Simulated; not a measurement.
# Ca (Fm-3m): ballistic conductance, part 2 of 3

Wanted: the ballistic conductance of Ca (Fm-3m) along low-index directions, as a figure of merit for narrow wires.

unnamed code; plane-wave DFT, PBE, PAW files; ballistic transport by layer matching (Landauer), zero bias.

So far, lead conductance per cell (G₀): step 3 (current along the normal of (100)) 1.28.

## (4) Current along the normal of (110)

The cell is set up so that its first two vectors span the (110) plane. A perfect crystal passes every channel, so the count of right-moving states at the Fermi level is the result.

This run holds the same structure in another cell (b 3.952 → 5.588 Å, c 5.588 → 3.952 Å).

input.yaml reads:

```yaml
crystal:
  lattice:
    - [3.951595536, 0.0, 0.0]
    - [0.0, 5.5884, 0.0]
    - [0.0, 0.0, 3.951595536]
  atoms:
    - { symbol: Ca, position: [0.0, 0.0, 0.0] }
    - { symbol: Ca, position: [0.5, 0.5, 0.5] }
hamiltonian:
  xc: pbe
scf:
  occupations: { method: fermi_dirac, width: 0.05 }
kpoints:
  mp_grid: { grid: [10, 7, 10] }
output:
  transmission:
    leads: [[0, 0]]
    kmesh: [18, 14]
    e_range: [-0.27, 0.27]
    de: 0.036
```

Run with:

```console
$ dft run input.yaml --threads 4 --pin off --max-ram 15360MiB --backend cpu --events-out ev --progress --plain --runs-dir out
```

Numbers of over 12 decimals in the logs are rounded to 6 here.

The program printed:

```text
[...]
Crystal: 2 atoms, lattice volume = 87.263 Å³
Basis set: ecut = 420 eV, 1715 PW (Γ)
Bands: 14, of which v1, the nominal top of the filled ones, is band 10 counted from 1 (9 counted from 0)
Symmetry: 32 space group operations
[...]
k-points: 84 of 700
[...]
SCF iter   1: F=—  HF=-3633.725852 eV  |F-HF|=—  |Δ(HF+E_count)|=         —  Δρ=9.15e-4  dr2=1.07e-3  ethr=1.77e-3  ⟨swp⟩=7.2  Hψ=7674  notcnv=0
[...]
SCF iter   6: F=-3633.726772 eV  HF=-3633.726772 eV  |F-HF|=4.21e-9  |Δ(HF+E_count)|=   5.35e-8  Δρ=2.33e-6  dr2=3.58e-9  ethr=5.00e-10  ⟨swp⟩=3.4  Hψ=4034  notcnv=0
SCF 1 converged in 6 iterations: F = -3633.726772 eV  dr2 = 3.58e-9
[...]
transmission: 48 of 480 steps passed
transmission: 96 of 480 steps passed
[...]
transmission: 480 of 480 steps passed
SCF converged after 6 iterations
Free energy (F): -3633.726772 eV
[...]
Internal energy: -3633.704500 eV  (E = F + TS)
E sigma→0 (E₀):  -3633.715636 eV
Entropy (-TS):   -0.022273 eV (-11.136 meV/atom)
Fermi energy:    4.715666 eV
[...]
--- Band table (eV; the first three rows and the last of 84) ---
  k-point 0: bands = [... 6 lower, -18.3157, -18.3143, 0.7525, 4.2933, 5.3078, 5.6206, 7.0019, 7.0023]
  k-point 1: bands = [... 6 lower, -18.3165, -18.3163, 0.8632, 4.3839, 5.3042, 5.5910, 6.8864, 7.0393]
  k-point 2: bands = [... 6 lower, -18.3231, -18.3182, 1.1890, 4.6308, 5.2197, 5.5304, 6.5947, 7.0820]
  k-point 83: bands = [... 6 lower, -18.3600, -18.3600, 4.8866, 4.8866, 5.3643, 5.3643, 5.4295, 5.4295]
--- Transmission ---
  basis      : 195 plane waves across, 6 finite elements along
  points     : 80, standing for a mesh of 18 x 14
[...]
crystal 0  : Ca2, at the sites [0, 0], period 3.9516 Å: whole cells are its period
[...]
filled         : 2.1 meV over the level at which it is neutral
    channels       : 1.626984e0 a spin
[...]
slowest decay  : 0.0025 /Å at (0.3333, 0.3571)
```

Run time: 4.5 min. Hardware: 4 threads of Arm Neoverse V1, shared host; peak memory 0.51 GiB; 13 min of CPU time.

Numbers from this step:

```
cell area                                  : 22.08 Å²
ballistic conductance of the lead          : 5.84e14 S/m²
estimated errors of the lead's conductance : 0, 7.8, 0.2 % (band edges, k-mesh, distance from neutral)
lead conductance per cell                  : 1.663 G₀
```

Per spin. Open channels, zone mean, lead against energy, zero at the Fermi level:

```
energy (eV)  open channels, zone mean, lead
     -0.270                            1.29
     -0.234                            1.25
     -0.198                            1.21
     -0.162                            1.37
     -0.126                            1.46
     -0.090                            1.62
     -0.054                            1.73
     -0.018                            1.77
      0.018                            1.63
      0.054                            1.54
      0.090                            1.31
      0.126                            1.29
      0.162                            1.21
      0.198                            1.25
      0.234                            1.29
      0.270                            1.38
```

Open channels over k1 and k2. At -0.0180 eV from the Fermi level (the log's summary may quote the solved energy on the other side of it).

Ten even steps from '0' (0.00) to '9' (4.00):
```
975555555555555557
577555555555555577
007555555555555570
005755555555555750
000555550505555500
000525555555552500
000525555555552500
000525555555552500
000555550505555500
005755555555555750
007555555555555570
577555555555555577
975555555555555557
995555555555555559
```
Columns: k1 (b1) from -0.5 to 0.444; rows upwards: k2 (b2) from -0.5 to 0.429.

K parallel (0, 0); listed up to 1.5 Å⁻¹. The Im kz of the slowest decaying states by energy, zero at the Fermi level:

| energy (eV) | decay 1 (Å⁻¹) | decay 2 (Å⁻¹) | decay 3 (Å⁻¹) | decay 4 (Å⁻¹) |
| --- | --- | --- | --- | --- |
| -0.270 | 0.595 | 0.660 | 0.822 | 0.924 |
| -0.234 | 0.586 | 0.651 | 0.817 | 0.919 |
| -0.198 | 0.578 | 0.642 | 0.813 | 0.914 |
| -0.162 | 0.569 | 0.632 | 0.808 | 0.909 |
| -0.126 | 0.560 | 0.622 | 0.803 | 0.904 |
| -0.090 | 0.550 | 0.612 | 0.798 | 0.899 |
| -0.054 | 0.541 | 0.602 | 0.793 | 0.894 |
| -0.018 | 0.531 | 0.591 | 0.788 | 0.889 |
| 0.018 | 0.520 | 0.580 | 0.783 | 0.884 |
| 0.054 | 0.510 | 0.569 | 0.778 | 0.879 |
| 0.090 | 0.0343 | 0.499 | 0.557 | 0.773 |
| 0.126 | 0.0469 | 0.487 | 0.545 | 0.767 |
| 0.162 | 0.0541 | 0.475 | 0.532 | 0.762 |
| 0.198 | 0.0581 | 0.463 | 0.519 | 0.757 |
| 0.234 | 0.0593 | 0.450 | 0.506 | 0.752 |
| 0.270 | 0.0580 | 0.436 | 0.492 | 0.746 |

The ballistic conductance of the lead is 5.8e14 S/m², 8.3 % under the 6.4e14 S/m² of the last finished run, no more than the error estimates, leads' steps apart, of 3.9 and 7.8 % together.

## (5) Current along the normal of (111)

The cell is set up so that its first two vectors span the (111) plane. A perfect crystal passes every channel, so the count of right-moving states at the Fermi level is the result.

System of this step: Ca. It takes space group Fm-3m (No. 225, cubic). Conventional cell: a = 5.588 Å, b = 5.588 Å, c = 5.588 Å, α = 90.00°, β = 90.00°, γ = 90.00°. Nearest to Ca lie 12 Ca at 3.95 Å. built on the (1 1 1) plane.

input.yaml reads:

```yaml
crystal:
  lattice:
    - [3.951595536, 0.0, 0.0]
    - [-1.975797768, 3.4221821196, 0.0]
    - [1.975797768, -1.1407273732, 3.2264642443]
  atoms:
    - { symbol: Ca, position: [0.0, 0.0, 0.0] }
hamiltonian:
  xc: pbe
scf:
  occupations: { method: fermi_dirac, width: 0.05 }
kpoints:
  mp_grid: { grid: [12, 12, 12] }
output:
  transmission:
    leads: [[0, 0]]
    kmesh: [22, 22]
    e_range: [-0.27, 0.27]
    de: 0.036
```

The program printed:

```text
[...]
Crystal: 1 atoms, lattice volume = 43.632 Å³
Basis set: ecut = 420 eV, 869 PW (Γ)
Bands: 9, of which v1, the nominal top of the filled ones, is band 5 counted from 1 (4 counted from 0)
Symmetry: 48 space group operations
[...]
k-points: 72 of 1728
[...]
SCF iter   1: F=—  HF=-1816.861868 eV  |F-HF|=—  |Δ(HF+E_count)|=         —  Δρ=7.59e-4  dr2=3.21e-4  ethr=1.77e-3  ⟨swp⟩=5.9  Hψ=5348  notcnv=0
[...]
SCF iter   6: F=-1816.862000 eV  HF=-1816.862000 eV  |F-HF|=1.44e-8  |Δ(HF+E_count)|=   7.13e-8  Δρ=4.79e-6  dr2=1.97e-8  ethr=1.00e-9  ⟨swp⟩=2.8  Hψ=2567  notcnv=0
SCF 1 converged in 6 iterations: F = -1816.862000 eV  dr2 = 1.97e-8
[...]
transmission: 24 of 208 steps passed
transmission: 44 of 208 steps passed
[...]
transmission: 208 of 208 steps passed
SCF converged after 6 iterations
Free energy (F): -1816.862000 eV
[...]
Internal energy: -1816.849810 eV  (E = F + TS)
E sigma→0 (E₀):  -1816.855905 eV
Entropy (-TS):   -0.012190 eV (-12.190 meV/atom)
Fermi energy:    4.714171 eV
[...]
--- Band table (eV; the first three rows and the last of 72) ---
[...]
--- Transmission ---
  basis      : 121 plane waves across, 4 finite elements along
  points     : 52, standing for a mesh of 22 x 22
[...]
crystal 0  : Ca1, at the sites [0, 0], period 3.2265 Å: whole cells are its period
[...]
filled         : 1.4 meV over the level at which it is neutral
    channels       : 9.876033e-1 a spin
[...]
slowest decay  : 0.0032 /Å at (0.1818, 0.1364)
```

It took 29 s on 4 threads; peak memory 0.36 GiB.

This step gave:

```
free energy                                : -1816.8620 eV
energy at zero smearing                    : -1816.8559 eV
Fermi energy                               : 4.714 eV
cell area                                  : 13.52 Å²
ballistic conductance of the lead          : 5.81e14 S/m²
estimated errors of the lead's conductance : 0, 3, 0.1 % (band edges, k-mesh, distance from neutral)
lead conductance per cell                  : 1.015 G₀
```

Per spin. Open channels, zone mean, lead against energy, zero at the Fermi level:

```
energy (eV)  open channels, zone mean, lead
     -0.270                           0.781
     -0.234                           0.769
     -0.198                           0.694
     -0.162                           0.752
     -0.126                           0.864
     -0.090                               1
     -0.054                            1.11
     -0.018                            1.07
      0.018                           0.988
      0.054                           0.950
      0.090                           0.901
      0.126                           0.752
      0.162                           0.777
      0.198                           0.752
      0.234                           0.814
      0.270                           0.864
```

Open channels over k1 and k2. At -0.0180 eV from the Fermi level (the log's summary may quote the solved energy on the other side of it).

Ten even steps from '_' (0.00) to '@' (3.00):
```
--------------------------------------------
--------------------------------********----
--------------------------------****@@****--
----------------------------------**@@@@**--
----------__----------__------------******--
--------------------------------------****--
--------------------------------------------
--------------------------------------------
--------------------------------------------
--------------------------------------------
----------__----------------------__--------
--------------------------------------------
--------------------------------------------
--------------------------------------------
--------------------------------------------
----****------------------------------------
----******------------__----------__--------
----**@@@@**--------------------------------
----****@@****------------------------------
------********------------------------------
--------------------------------------------
--------------------------------------------
```
Columns: k1 (b1) from -0.5 to 0.455; rows upwards: k2 (b2) from -0.5 to 0.455.

K parallel (0, 0); listed up to 1.5 Å⁻¹. Table of Im kz of the slowest decaying states by energy, zero at the Fermi level:

| energy (eV) | decay 1 (Å⁻¹) | decay 2 (Å⁻¹) | decay 3 (Å⁻¹) | decay 4 (Å⁻¹) |
| --- | --- | --- | --- | --- |
| -0.270 | 0.0496 | 0.865 | 0.896 | 0.989 |
| -0.234 | 0.0387 | 0.859 | 0.891 | 0.983 |
| -0.198 | 0.0204 | 0.853 | 0.886 | 0.977 |
| -0.162 | 0.846 | 0.880 | 0.972 | 1.18 |
| -0.126 | 0.840 | 0.875 | 0.966 | 1.18 |
| -0.090 | 0.834 | 0.870 | 0.959 | 1.18 |
| -0.054 | 0.828 | 0.864 | 0.953 | 1.17 |
| -0.018 | 0.822 | 0.859 | 0.947 | 1.17 |
| 0.018 | 0.815 | 0.853 | 0.941 | 1.17 |
| 0.054 | 0.809 | 0.847 | 0.935 | 1.17 |
| 0.090 | 0.803 | 0.842 | 0.928 | 1.16 |
| 0.126 | 0.797 | 0.836 | 0.922 | 1.16 |
| 0.162 | 0.790 | 0.830 | 0.915 | 1.16 |
| 0.198 | 0.784 | 0.825 | 0.909 | 1.16 |
| 0.234 | 0.778 | 0.819 | 0.902 | 1.16 |
| 0.270 | 0.772 | 0.813 | 0.895 | 1.15 |

The ballistic conductance of the lead is 5.8e14 S/m², 0.39 % under the 5.8e14 S/m² of the last finished run, within the error estimates, leads' steps apart, of 7.8 and 3 %.

## (6) Figures of merit

This step: plane-wave DFT, PBE, PAW files; ballistic transport by layer matching (Landauer), zero bias; Drude sums at 300 K from the states by energy.

This step gave:

| Item | Value |
| --- | --- |
| neutral level | -0.002258 eV from the run's Fermi level |
| DOS at the Fermi level | 1.511 states/eV a cell |
| DOS at the Fermi level per atom | 1.511 states/eV an atom |
| plasma energies | 4.315, 4.315, 4.315 eV |
| r.m.s. Fermi speed | 453577 m/s |
| resistivity × relaxation time, principal values | 2.63e-21, 2.63e-21, 2.63e-21 Ω m s |
| resistivity × relaxation time | 2.63e-21 Ω m s |

Conductivity over relaxation time, 300 K, Cartesian axes of the cell (S/(m s)):

```
380467000000000032768                     0                     0
                    0 380467000000000032768                     0
                    0                     0 380467000000000032768
```

The density of states, thermal kernel of 300 K by energy, zero at the neutral level; read off at these points:

energy (eV), density of states, thermal kernel of 300 K (states/eV a cell) and a bar from the least value:
```
    -1.50       0.55 
    -1.40       0.58 
    -1.30       0.61 #
    -1.20       0.65 #
    -1.10       0.69 ##
    -1.00       0.76 ###
    -0.90       0.80 ###
    -0.80       0.80 ###
    -0.65       0.80 ###
    -0.55       0.81 ###
    -0.45       0.85 ####
    -0.35       0.87 ####
    -0.25       0.86 ####
    -0.15       1.20 #########
    -0.05       1.49 #############
     0.00       1.51 #############
     0.05       1.44 ############
     0.15       1.08 #######
     0.25       0.96 ######
     0.35       1.17 ########
     0.45       1.53 #############
     0.55       2.21 ######################
     0.60       2.77 ##############################
     0.65       2.65 ############################
     0.80       2.64 ############################
     0.85       2.73 #############################
     0.90       2.64 ############################
     1.00       2.24 #######################
     1.10       2.02 ####################
     1.20       1.86 ##################
     1.30       1.74 ################
     1.40       1.64 ###############
     1.50       1.55 #############
```

Squared plasma energy, xx = yy = zz against chemical potential, zero at the neutral level:

chemical potential (eV), squared plasma energy, xx = yy = zz (eV²) and a bar from the least value:
```
    -1.50       20.1 ###############
    -1.40       21.1 ###################
    -1.30       22.1 ######################
    -1.20       23.0 #########################
    -1.10       23.7 ############################
    -1.00       24.2 ##############################
    -0.90       24.2 ##############################
    -0.80       23.9 #############################
    -0.65       23.1 ##########################
    -0.55       22.3 #######################
    -0.45       21.1 ###################
    -0.35       19.5 #############
    -0.25       17.6 ######
    -0.15       16.7 ###
    -0.05       18.7 ##########
     0.00       18.6 ##########
     0.05       17.5 ######
     0.15       16.5 ###
     0.25       17.7 #######
     0.35       19.3 #############
     0.45       20.1 ###############
     0.55       19.5 #############
     0.65       17.1 #####
     0.80       15.8 
     0.90       17.1 #####
     1.00       17.6 ######
     1.10       17.6 #######
     1.20       17.5 ######
     1.30       17.2 #####
     1.40       16.7 ###
     1.50       16.1 #
```

The last column is rho x lambda for a spherical Fermi surface alone. Sharvin, by row:

```
   run  G per area (S/m²)  0.75 / (G per area) (Ω m²)
hkl100            6.37e14                    1.18e-15
hkl110            5.84e14                    1.29e-15
hkl111            5.81e14                    1.29e-15
```

## (7) Transmission mesh of span 20 Å

This rung of the mesh ladder takes 8×8 points.

This step: plane-wave DFT, PBE, PAW files; ballistic transport by layer matching (Landauer), zero bias.

input.yaml, the sections that differ from step 5:

```yaml
output:
  transmission: { leads: [[0, 0]], kmesh: [8, 8], e_range: [-0.27, 0.27], de: 0.036 }
# crystal, hamiltonian, scf, kpoints: as in step 5
```

The program printed:

```text
[...]
Crystal: 1 atoms, lattice volume = 43.632 Å³
Basis set: ecut = 420 eV, 869 PW (Γ)
Bands: 9, of which v1, the nominal top of the filled ones, is band 5 counted from 1 (4 counted from 0)
Symmetry: 48 space group operations
[...]
k-points: 72 of 1728
[...]
SCF iter   1: F=—  HF=-1816.861868 eV  |F-HF|=—  |Δ(HF+E_count)|=         —  Δρ=7.59e-4  dr2=3.21e-4  ethr=1.77e-3  ⟨swp⟩=5.9  Hψ=5348  notcnv=0
[...]
SCF iter   6: F=-1816.862000 eV  HF=-1816.862000 eV  |F-HF|=1.44e-8  |Δ(HF+E_count)|=   7.13e-8  Δρ=4.79e-6  dr2=1.97e-8  ethr=1.00e-9  ⟨swp⟩=2.8  Hψ=2567  notcnv=0
SCF 1 converged in 6 iterations: F = -1816.862000 eV  dr2 = 1.97e-8
[...]
transmission: 4 of 40 steps passed
transmission: 8 of 40 steps passed
[...]
transmission: 40 of 40 steps passed
SCF converged after 6 iterations
Free energy (F): -1816.862000 eV
[...]
Internal energy: -1816.849810 eV  (E = F + TS)
E sigma→0 (E₀):  -1816.855905 eV
Entropy (-TS):   -0.012190 eV (-12.190 meV/atom)
Fermi energy:    4.714171 eV
[...]
--- Band table (eV; the first three rows and the last of 72) ---
[...]
--- Transmission ---
  basis      : 121 plane waves across, 4 finite elements along
  points     : 10, standing for a mesh of 8 x 8
[...]
crystal 0  : Ca1, at the sites [0, 0], period 3.2265 Å: whole cells are its period
[...]
filled         : 23.8 meV over the level at which it is neutral
    channels       : 1.093750e0 a spin
[...]
```

The job ended after 6.4 s (4 threads; peak memory 0.34 GiB).

The run finished with changed settings (output.transmission.kmesh = [8, 8]); it serves as a test.

(Continued in part 3 of 3.)

[Logs are printed without paths, hosts, clocks, repeated set-up lines and the standing remarks that a program may print on its own settings, such as how far it seeks lower states.]

[Hosts, paths, dates, database ids (printed as entryN), source tags and the programs' standing remarks are cut or masked in the printed files.]
